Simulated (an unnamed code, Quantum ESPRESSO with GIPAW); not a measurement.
# From a shielding tensor to span, skew and asymmetry: 13C in BaC2

A GIPAW calculation (PBEsol, plane-wave PAW, Quantum ESPRESSO with GIPAW in a patched development version; no macroscopic shape term) gives this shielding tensor, in ppm and Cartesian axes, for one C site of BaC2 (atom 3; 1 C neighbour; site symmetry 1):

```
   -184.59      -44.31      -18.51
    -43.23       13.94      157.07
    -21.16      160.35       -9.68
```

The cell is the C2/c form of a database entry, static and at 0 K, with no spin-orbit coupling beside its heavy atoms.

**Task.** Find the isotropic shielding, the principal values, span and skew, and the reduced anisotropy and asymmetry.

1. The isotropic value is a third of the trace: (-184.59 + 13.94 − 9.68) / 3 = -60.1 ppm.

2. Line positions depend to first order on the symmetric part alone, (σ + σᵀ)/2. The antisymmetric part, at most 1.6 ppm here, drops out. Less the isotropic value, the symmetric part is

```
   -124.48      -43.77      -19.84
    -43.77       74.05      158.71
    -19.84      158.71       50.43
```

3. For this traceless matrix D, let p = tr(D²)/6 = 13086 and q = det(D)/2 = 1410244. With φ = arccos(q / p^(3/2)) / 3 = 6.53°, the eigenvalues are 2√p cos(φ + 120°·m): 227.3, -91.1 and -136.2. So σ11 = -196.3, σ22 = -151.2 and σ33 = 167.2 ppm.

4. Span Ω = σ33 − σ11 = 363.5 ppm. Skew κ = 3(σ_iso − σ22)/Ω = 0.75.

5. In the Haeberlen order, zz is the value farthest from σ_iso (167.2), yy the nearest (-151.2). The reduced anisotropy is σ_zz − σ_iso = 227.3 ppm and η = (σ_yy − σ_xx)/(σ_zz − σ_iso) = 0.20.

6. From the shielding alone, a static powder pattern of a rigid site is 363.5 ppm wide, with its peak 318.4 ppm from the most shielded edge.

Measured cost of this study's runs, whether or not they are used above (PBEsol, BaC2, 6 atoms, k-mesh 5×5×3, cutoff 55 Ry), all on 2 MPI ranks of Intel Xeon 6975P-C (Granite Rapids), shared host:

| program | run | wall time |
| --- | --- | --- |
| Quantum ESPRESSO's pw.x | SCF | 50 s |
| Quantum ESPRESSO's gipaw.x | NMR shieldings | 9.8 min |

Each time is that of one step. Some steps read the files of earlier runs, which need not all be listed here.

[Banner, clock, file and message-heading lines were taken out of the pw.x and gipaw.x logs.]

[Logs are printed without paths, hosts, clocks, repeated set-up lines and the standing remarks that a program may print on its own settings, such as how far it seeks lower states.]

[Hosts, paths, dates, database ids (printed as entryN), source tags and the programs' standing remarks are cut or masked in the printed files.]

[This study's Quantum ESPRESSO runs used a patched development version (8.0dev).]
